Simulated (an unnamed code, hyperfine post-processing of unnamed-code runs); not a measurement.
# LiMnF4: isotropic lines and sites in a paramagnetic 19F spectrum

Calculated values: DFT, PBEsol+U, plane-wave PAW, default files (PAW set soft_2), collinear spin, scalar-relativistic (unnamed code), contact and point-dipole shifts scaled to 340 K with Θ = 0 K (a pure Curie law); spin-only moments, above the ordering temperature.

```
Mn F Li
1.0
    -3.17517    3.17517    3.52265
     3.17517   -3.17517    3.52265
     3.17517    3.17517   -3.52265
Mn F Li
2 8 2
Direct
  0.00000 0.00000 0.00000
  0.75000 0.25000 0.50000
  0.05249 0.76405 0.71156
  0.65908 0.94751 0.71156
  0.23595 0.94751 0.28844
  0.05249 0.34092 0.28844
  0.69751 0.90908 0.21156
  0.51405 0.30249 0.21156
  0.09092 0.30249 0.78844
  0.69751 0.48595 0.78844
  0.25000 0.75000 0.50000
  0.50000 0.50000 0.00000
```

19F MAS at 2.35 T (94.2 MHz), 62.5 kHz, 340 K; contact and dipolar shift alone, no orbital or quadrupolar part; lines under 1.5 % of the strongest are left out. Lines of the NMR spectrum (strongest = 100):

| position (ppm) | intensity |
| --- | --- |
| 3516.1 | 6.5 |
| 4179.7 | 22 |
| 4843.3 | 57 |
| 5506.9 | 100 |
| 6170.5 | 73 |
| 6834.1 | 59 |
| 7497.7 | 35 |
| 8161.4 | 34 |
| 8825.0 | 44 |
| 9488.6 | 37 |
| 10152.2 | 22 |
| 10815.8 | 8.9 |
| 11479.4 | 2.9 |

Q: Find the isotropic shifts among the lines and assign them to the F sites.

Sidebands are spaced by 664 ppm (the spinning rate over the resonance of 94.2 MHz). An isotropic line need not be the tallest: it is the area-weighted centre of its own family of sidebands, and the one that stays put when the rate is changed. Isotropic shifts: 6834 ppm for atom 3 and the 7 atoms equivalent to it (bonded to 2 Mn at 1.87 to 2.52 Å), reduced anisotropy 3961 ppm.

Cost of the run (unnamed code, SCF and fields at the nuclei, PBEsol+U, spin-polarised, LiMnF4, 12 atoms, k-mesh 5×5×5, cutoff 420 eV): 9.7 s of wall time on 4 threads of Arm Neoverse V2, shared host.

[Logs are printed without paths, hosts, clocks, repeated set-up lines and the standing remarks that a program may print on its own settings, such as how far it seeks lower states.]

[Hosts, paths, dates, database ids (printed as entryN), source tags and the programs' standing remarks are cut or masked in the printed files.]
